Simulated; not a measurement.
# One crystal, many levels of theory: TiO2 (Anatase)

What gap does each level of theory give for TiO2 (Anatase), and in what time?

Main program and level: unnamed code; density functionals, hybrids and G0W0, plane waves, PAW.

**What was measured.**

- Gap 3.1 eV: optical gap from UV-vis diffuse reflectance, similar for all samples; UV-vis diffuse reflectance; powder (calcined powders, stoichiometric and Ti-deficient) (“Manipulating spin polarization of titanium dioxide for efficient photocatalysis”, 2020, pmc:6972883).

- Gap 3.2 eV: optical gap from Tauc plot; UV-visible absorption, Tauc plot; powder (multilayered microparticles from annealing Ti3C2Tx MXene in air at 550 C) (“Band Engineering versus Catalysis: Enhancing the Self-Propulsion of Light-Powered MXene-Derived Metal–TiO2 Micromotors To Degrade Polymer Chains”, 2023, pmc:10788834).

- Gap 3.18 ± 0.03 eV: direct optical gap from Kubelka-Munk plot; UV-Vis diffuse reflectance; 300 K; powder (“Effect of Ethylene Glycol: Citric Acid Molar Ratio and pH on the Morphology, Vibrational, Optical and Electronic Properties of TiO2 and CuO Powders Synthesized by Pechini Method”, 2022, pmc:9369947).

- Gap 3.17 eV: gap from valence band edge and flat band potential; valence-band XPS and Mott-Schottky plots; film (“Enhancement of Titania Photoanode Performance by Sandwiching Copper between Two Titania Layers”, 2020, pmc:7579609).

- Gap 3.98 eV: direct quasiparticle gap around Gamma; experiment quoted from earlier work; bulk crystal (anatase, value from earlier experiment) (quoted in “Giant exciton Mott density in anatase TiO2”, 2020, arxiv:2007.10051).

This is a selection; 13 further reports are not listed.

Most raw output is cut from this account.

In doubt: masses and optical values from hybrid runs of this build are listed as unsure (steps 9, 10), which bears on the screening that GW takes from such a start.

## (1) Starting point

Symmetry: I4_1/amd, No. 141, tetragonal system. The conventional cell has a = 3.784 Å, b = 3.784 Å, c = 9.515 Å, α = 90.00°, β = 90.00°, γ = 90.00°. Nearest to Ti lie 6 O at 1.93 to 1.98 Å. Nearest to O lie 3 Ti at 1.93 to 1.98 Å. Farther neighbours and most contacts between anions are not listed.

The cell and positions come from the Crystallography Open Database and are kept as given unless a step says otherwise. The default PAW set here is soft_2. Its files were made with PBE.

## (2) LDA on the 8×8×8 mesh

This step: DFT, LDA, plane waves, PAW.

The input, input.yaml:

```yaml
crystal:
  lattice:
    - [-1.8921, 1.8921, 4.7573]
    - [1.8921, -1.8921, 4.7573]
    - [1.8921, 1.8921, -4.7573]
  atoms:
    - { symbol: Ti, position: [0.0, 0.0, 0.0] }
    - { symbol: Ti, position: [0.75, 0.25, 0.5] }
    - { symbol: O, position: [0.2081, 0.2081, 0.0] }
    - { symbol: O, position: [0.9581, 0.4581, 0.5] }
    - { symbol: O, position: [0.5419, 0.0419, 0.5] }
    - { symbol: O, position: [0.7919, 0.7919, 0.0] }
kpoints:
  mp_grid: { grid: [8, 8, 8] }
  band_path:
    path:
      - [0.0, 0.0, 0.0]
      - [0.0, 0.0, 0.5]
      - [0.25, 0.25, 0.25]
      - [0.0, 0.5, 0.0]
      - [0.5, 0.5, -0.5]
      - [0.2895464134, 0.7104535866, -0.2895464134]
      - [-0.2895464134, 0.2895464134, 0.2895464134]
      - [-0.0790928267, 0.0790928267, 0.5]
      - [0.0, 0.0, 0.45]
      - [0.25, 0.25, -0.25]
    npoints: 1
hamiltonian:
  xc: lda
scf:
  occupations: { method: fixed }
  n_extra_bands: 6
output:
  forces: true
  stress: true
  eigenvalues: true
```

Command:

```console
$ dft run input.yaml --threads 3 --pin off --max-ram 64512MiB --backend cuda --events-out ev --progress --plain --runs-dir out --devices 1 --max-vram 24GiB  # rebuilt from the run's record
```

Elapsed: 9.9 s, on 1 × NVIDIA H100 80GB HBM3 (shared by 3 runs) with 3 threads of AMD EPYC 7R13 (Zen 3), shared host; peak memory 0.99 GiB; 14 s of CPU time.

This step gave:

| Property | Result |
| --- | --- |
| pressure | -6.728 GPa |
| gap | 2.014 eV |
| valence top at | k = (0.000, 0.000, 0.450) |
| conduction bottom at | Γ |
| least direct gap | 2.364 eV |

Over mesh and listed points the gap is 2.014 eV, from k = (0.000, 0.000, 0.450) to k = Γ. The least direct gap found is 2.364 eV, at k = (0.250, 0.250, -0.250). On the 8×8×8 mesh alone the same run gives 2.058 eV, so that mesh misses an edge of LDA: 2.058 − 2.014 = +0.044 eV. The pressure in this cell is -7 GPa; the cell is kept.

## (3) PBE on the 8×8×8 mesh

Levels along a band path and on the mesh show where this functional puts the band edges.

This step: DFT, PBE, plane waves, PAW.

The input, input.yaml:

```yaml
crystal:
  lattice:
    - [-1.8921, 1.8921, 4.7573]
    - [1.8921, -1.8921, 4.7573]
    - [1.8921, 1.8921, -4.7573]
  atoms:
    - { symbol: Ti, position: [0.0, 0.0, 0.0] }
    - { symbol: Ti, position: [0.75, 0.25, 0.5] }
    - { symbol: O, position: [0.2081, 0.2081, 0.0] }
    - { symbol: O, position: [0.9581, 0.4581, 0.5] }
    - { symbol: O, position: [0.5419, 0.0419, 0.5] }
    - { symbol: O, position: [0.7919, 0.7919, 0.0] }
kpoints:
  mp_grid: { grid: [8, 8, 8] }
  band_path:
    path:
      - [[0.0, 0.0, 0.0], [1.55780494444e-17, 1.376033184161e-17, 0.5], [0.25, 0.25, 0.25], [3.750298782036e-17, 0.5, 3.317600510105e-17], [0.0, 0.0, 0.0], [0.5, 0.5, -0.5], [0.2895464133543, 0.7104535866457, -0.2895464133543]]
      - [[-0.2895464133543, 0.2895464133543, 0.2895464133543], [0.0, 0.0, 0.0]]
      - [[1.55780494444e-17, 1.376033184161e-17, 0.5], [-0.07909282670852, 0.07909282670852, 0.5]]
      - [[0.5, 0.5, -0.07909282670852], [0.5, 0.5, -0.5]]
    npoints: 10
hamiltonian:
  xc: pbe
scf:
  occupations: { method: fermi_dirac, width: 0.02 }
  n_extra_bands: 6
output:
  forces: true
  stress: true
  eigenvalues: true
  write_density: true
  write_potential: true
  elf: true
  volumetric_format: npy
```

Run time: 6.9 s. Hardware: 1 × NVIDIA H100 80GB HBM3 (shared by 3 runs) with 3 threads; peak memory 1.1 GiB.

Numbers from this step:

| Item | Value |
| --- | --- |
| pressure | 5.169 GPa |
| filled bands | 24 |
| gap | 2.121 eV |
| valence top at | k = (0.000, 0.000, 0.450) |
| conduction bottom at | Γ |
| least direct gap | 2.463 eV |

Over mesh and path the gap is 2.121 eV, from k = (0.000, 0.000, 0.450) to k = Γ. The least direct gap found is 2.463 eV, at k = (0.250, 0.250, -0.250). On the 8×8×8 mesh alone the same run gives 2.165 eV, so that mesh misses an edge of PBE: 2.165 − 2.121 = +0.044 eV. The pressure in this cell is 5 GPa; the cell is kept. PBE against LDA: 2.121 − 2.014 = +0.107 eV, with the same mesh, files and cutoff, and both edges at the same k points.

## (4) r2SCAN on the 8×8×8 mesh

r2SCAN is a meta-GGA: it depends on the kinetic-energy density as well as on the density and its gradient.

This step: DFT, r2SCAN, plane waves, PAW.

The input, input.yaml:

```yaml
crystal:
  lattice:
    - [-1.8921, 1.8921, 4.7573]
    - [1.8921, -1.8921, 4.7573]
    - [1.8921, 1.8921, -4.7573]
  atoms:
    - { symbol: Ti, position: [0.0, 0.0, 0.0] }
    - { symbol: Ti, position: [0.75, 0.25, 0.5] }
    - { symbol: O, position: [0.2081, 0.2081, 0.0] }
    - { symbol: O, position: [0.9581, 0.4581, 0.5] }
    - { symbol: O, position: [0.5419, 0.0419, 0.5] }
    - { symbol: O, position: [0.7919, 0.7919, 0.0] }
kpoints:
  mp_grid: { grid: [8, 8, 8] }
  band_path:
    path:
      - [0.0, 0.0, 0.0]
      - [0.0, 0.0, 0.5]
      - [0.25, 0.25, 0.25]
      - [0.0, 0.5, 0.0]
      - [0.5, 0.5, -0.5]
      - [0.2895464134, 0.7104535866, -0.2895464134]
      - [-0.2895464134, 0.2895464134, 0.2895464134]
      - [-0.0790928267, 0.0790928267, 0.5]
      - [0.0, 0.0, 0.45]
      - [0.25, 0.25, -0.25]
    npoints: 1
hamiltonian:
  xc: r2scan
scf:
  occupations: { method: fixed }
  n_extra_bands: 6
output:
  forces: true
  stress: true
  eigenvalues: true
```

Run time: 3.3 s. Hardware: 1 × NVIDIA H100 80GB HBM3 (shared by 3 runs) with 3 threads; peak memory 1.1 GiB; 4.1 s of CPU time.

Numbers from this step:

```yaml
pressure: 0.5183 GPa
gap: 2.502 eV
valence_top_at: k = (0.000, 0.000, 0.450)
conduction_bottom_at: Γ
least_direct_gap: 2.858 eV
```

Over mesh and listed points the gap is 2.502 eV, from k = (0.000, 0.000, 0.450) to k = Γ. The least direct gap found is 2.858 eV, at k = (0.250, 0.250, -0.250). On the 8×8×8 mesh alone the same run gives 2.547 eV, so that mesh misses an edge of r2SCAN: 2.547 − 2.502 = +0.045 eV. r2SCAN against PBE: 2.502 − 2.121 = +0.381 eV. The runs also differ in plane-wave cutoff (420 eV and 500 eV), so how much of this comes from the functional alone is not known.

## (5) HSE06 on the 6×6×6 mesh

HSE06 mixes in a quarter of exact exchange at short range.

This step: DFT, HSE06, plane waves, PAW.

input.yaml, as its differences from that of step 4:

```diff
@@ -13,3 +13,3 @@
 kpoints:
-  mp_grid: { grid: [8, 8, 8] }
+  mp_grid: { grid: [6, 6, 6] }
   band_path:
@@ -28,3 +28,3 @@
 hamiltonian:
-  xc: r2scan
+  xc: hse06
 scf:
```

Wall time 47 s (1 × NVIDIA H100 80GB HBM3 (shared by 3 runs) with 3 threads); peak memory 3.6 GiB.

This step gave:

```
gap                     : 3.613 eV
valence top at          : k = (0.000, 0.000, 0.450)
conduction bottom at    : Γ
least direct gap        : 3.981 eV
exact-exchange fraction : 0.25
```

Over mesh and listed points the gap is 3.613 eV, from k = (0.000, 0.000, 0.450) to k = Γ. The least direct gap found is 3.981 eV, at k = (0.250, 0.250, -0.250). On the 6×6×6 mesh alone the same run gives 3.665 eV, so that mesh misses an edge of HSE06: 3.665 − 3.613 = +0.052 eV. HSE06 against PBE: 3.613 − 2.121 = +1.492 eV. The runs also differ in mesh (8×8×8 and 6×6×6), so how much of this comes from the functional alone is not known. The program's warnings for this run: stress exchange threshold loose; stress scf threshold loose.

## (6) PBE0 on the 6×6×6 mesh

PBE0 mixes in a quarter of exact exchange at all distances.

This step: DFT, PBE0, plane waves, PAW.

input.yaml, as its differences from that of step 5:

```diff
@@ -28,3 +28,3 @@
 hamiltonian:
-  xc: hse06
+  xc: pbe0
 scf:
```

It took 71 s on 1 × NVIDIA H100 80GB HBM3 (shared by 3 runs) with 3 threads; peak memory 3.6 GiB.

Numbers from this step:

```
gap                     : 4.355 eV
valence top at          : k = (0.000, 0.000, 0.450)
conduction bottom at    : Γ
least direct gap        : 4.718 eV
exact-exchange fraction : 0.25
```

Over mesh and listed points the gap is 4.355 eV, from k = (0.000, 0.000, 0.450) to k = Γ. The least direct gap found is 4.718 eV, at k = (0.250, 0.250, -0.250). On the 6×6×6 mesh alone the same run gives 4.407 eV, so that mesh misses an edge of PBE0: 4.407 − 4.355 = +0.052 eV. PBE0 against HSE06: 4.355 − 3.613 = +0.742 eV, with the same mesh, files and cutoff, and both edges at the same k points. The program's warnings for this run: stress exchange threshold loose; stress scf threshold loose.

## (7) DDH-PBE0 on the 6×6×6 mesh

The input asks for a share of exact exchange of one over the crystal's ε∞, which the program works out first.

This step: DFT, dielectric-dependent PBE0 (fraction 1/eps_inf of PBE), plane waves, PAW.

input.yaml, as its differences from that of step 6:

```diff
@@ -12,2 +12,3 @@
     - { symbol: O, position: [0.7919, 0.7919, 0.0] }
+  host: atoms
 kpoints:
@@ -28,3 +29,6 @@
 hamiltonian:
-  xc: pbe0
+  xc:
+    exchange: pbe
+    correlation: pbe
+    exx: { coeff: inverse_dielectric }
 scf:
```

Elapsed: 59 s, on 1 × NVIDIA H100 80GB HBM3 (shared by 3 runs) with 3 threads; peak memory 3.7 GiB.

This step gave:

```
gap                     : 3.432 eV
valence top at          : k = (0.000, 0.000, 0.450)
conduction bottom at    : Γ
least direct gap        : 3.786 eV
exact-exchange fraction : 0.1513
```

Over mesh and listed points the gap is 3.432 eV, from k = (0.000, 0.000, 0.450) to k = Γ. The least direct gap found is 3.786 eV, at k = (0.250, 0.250, -0.250). On the 6×6×6 mesh alone the same run gives 3.482 eV, so that mesh misses an edge of DDH-PBE0: 3.482 − 3.432 = +0.050 eV. DDH-PBE0 against PBE0: 3.432 − 4.355 = −0.923 eV, with the same mesh, files and cutoff, and both edges at the same k points. The program's warnings for this run: stress exchange threshold loose; stress scf threshold loose.

## (8) G0W0@PBE, 6×6×6 mesh, 437 empty bands, screening to 200 eV

G0W0 replaces the xc potential by a self-energy built once from the orbitals of the start. Levels are corrected in the window of bands that the input names, at points of the mesh.

This step: G0W0 on PBE, plane waves, PAW.

The input, input.yaml:

```yaml
crystal:
  lattice:
    - [-1.8921, 1.8921, 4.7573]
    - [1.8921, -1.8921, 4.7573]
    - [1.8921, 1.8921, -4.7573]
  atoms:
    - { symbol: Ti, position: [0.0, 0.0, 0.0] }
    - { symbol: Ti, position: [0.75, 0.25, 0.5] }
    - { symbol: O, position: [0.2081, 0.2081, 0.0] }
    - { symbol: O, position: [0.9581, 0.4581, 0.5] }
    - { symbol: O, position: [0.5419, 0.0419, 0.5] }
    - { symbol: O, position: [0.7919, 0.7919, 0.0] }
kpoints:
  mp_grid: { grid: [6, 6, 6] }
hamiltonian:
  xc: pbe
scf:
  occupations: { method: fixed }
gw:
  n_empty_bands: 437
  ecut_chi: 200.0
  qp_bands: [v2, c2]
  qp_kpoints: band_edges
  screening: { model: contour_deformation }
```

It took 66 s on 1 × NVIDIA H100 80GB HBM3 (shared by 3 runs) with 3 threads; peak memory 2.6 GiB; 1.9 min of CPU time.

This step gave:

```yaml
bands_summed: 461
rpa_eps_infinity_on_this_mesh_eigenvalues: 5.996, 6.550, 6.550
plane_waves_in_the_screening_matrix: 447
g0w0_gap_over_the_corrected_points: 3.654 eV
k_of_the_valence_top: 0, 0, -0.5
k_of_the_conduction_bottom: 0, 0, 0
starting_gap_on_the_mesh: 2.167 eV
z_at_the_valence_top: 0.7049
z_at_the_conduction_bottom: 0.7286
least_direct_g0w0_gap_over_the_corrected_points: 3.991 eV
```

Over 24 of 30 irreducible mesh points the G0W0 gap is 3.654 eV, from k = (0.000, 0.000, -0.500) to k = Γ. The PBE gap of this run on the mesh is 2.167 eV. The two states that bound the G0W0 gap lie that far apart at the start, so the correction of the gap is 3.654 − 2.167 = +1.487 eV.

## (9) G0W0@HSE06, 6×6×6 mesh, 437 empty bands, screening to 200 eV

This step: G0W0 on HSE06, plane waves, PAW.

input.yaml, as its differences from that of step 8:

```diff
@@ -15,3 +15,3 @@
 hamiltonian:
-  xc: pbe
+  xc: hse06
 scf:
```

It took 2.6 min on 1 × NVIDIA H100 80GB HBM3 (shared by 3 runs) with 3 threads; peak memory 3.2 GiB.

This step gave:

| Quantity | Value |
| --- | --- |
| bands summed | 461 |
| RPA ε∞ on this mesh (eigenvalues) | 4.409, 4.640, 4.640 |
| plane waves in the screening matrix | 447 |
| G0W0 gap over the corrected points | 4.048 eV |
| k of the valence top | 0, 0, -0.5 |
| k of the conduction bottom | 0, 0, 0 |
| starting gap on the mesh | 3.665 eV |
| Z at the valence top | 0.7529 |
| Z at the conduction bottom | 0.7722 |
| least direct G0W0 gap over the corrected points | 4.403 eV |

Over 21 of 30 irreducible mesh points the G0W0 gap is 4.048 eV, from k = (0.000, 0.000, -0.500) to k = Γ. The HSE06 gap of this run on the mesh is 3.665 eV. The two states that bound the G0W0 gap lie that far apart at the start, so the correction of the gap is 4.048 − 3.665 = +0.383 eV. G0W0@HSE06 against G0W0@PBE with 461 bands: 4.048 − 3.654 = +0.394 eV, with the same mesh, files and cutoffs, and both edges at the same k points.

## (10) G0W0@PBE0, 6×6×6 mesh, 437 empty bands, screening to 200 eV

This step: G0W0 on PBE0, plane waves, PAW.

input.yaml, as its differences from that of step 9:

```diff
@@ -15,3 +15,3 @@
 hamiltonian:
-  xc: hse06
+  xc: pbe0
 scf:
```

The job ended after 2.4 min (1 × NVIDIA H100 80GB HBM3 (shared by 3 runs) with 3 threads; peak memory 3.1 GiB; 3.5 min of CPU time).

This step gave:

| Quantity | Value |
| --- | --- |
| bands summed | 461 |
| RPA ε∞ on this mesh (eigenvalues) | 4.120, 4.302, 4.302 |
| plane waves in the screening matrix | 447 |
| G0W0 gap over the corrected points | 4.322 eV |
| k of the valence top | 0, 0, -0.5 |
| k of the conduction bottom | 0, 0, 0 |
| starting gap on the mesh | 4.408 eV |
| Z at the valence top | 0.7674 |
| Z at the conduction bottom | 0.7854 |
| least direct G0W0 gap over the corrected points | 4.679 eV |

Over 21 of 30 irreducible mesh points the G0W0 gap is 4.322 eV, from k = (0.000, 0.000, -0.500) to k = Γ. The PBE0 gap of this run on the mesh is 4.408 eV. The two states that bound the G0W0 gap lie that far apart at the start, so the correction of the gap is 4.322 − 4.408 = −0.086 eV. G0W0@PBE0 against G0W0@HSE06 with 461 bands: 4.322 − 4.048 = +0.274 eV, with the same mesh, files and cutoffs, and both edges at the same k points.

(Part 1 of 2 ends here.)

[Paths, hosts, dates, memory and timing lines, banners, echoed tables and standing remarks are left out of the program output.]

[Logs are printed without paths, hosts, clocks, repeated set-up lines and the standing remarks that a program may print on its own settings, such as how far it seeks lower states.]

[Runs of the session that timed out or met a known fault of the program may be left out.]

[Cells called generated may have been cut or substituted from an entry of the Crystallography Open Database or the Materials Project.]

[Hosts, paths, dates, database ids (printed as entryN), source tags and the programs' standing remarks are cut or masked in the printed files.]

[Where an RPA ε∞ is given, it is that of the G0W0 mesh and is not shown converged in it. Names of k-points follow the symmetry that the program found, which can be lower than the space group named. Band edges on a path are those of the sampled points; other points can move an edge, and change direct to indirect where valleys lie close.]

[Hybrid gaps are those of their k-mesh and are not shown converged in it.]
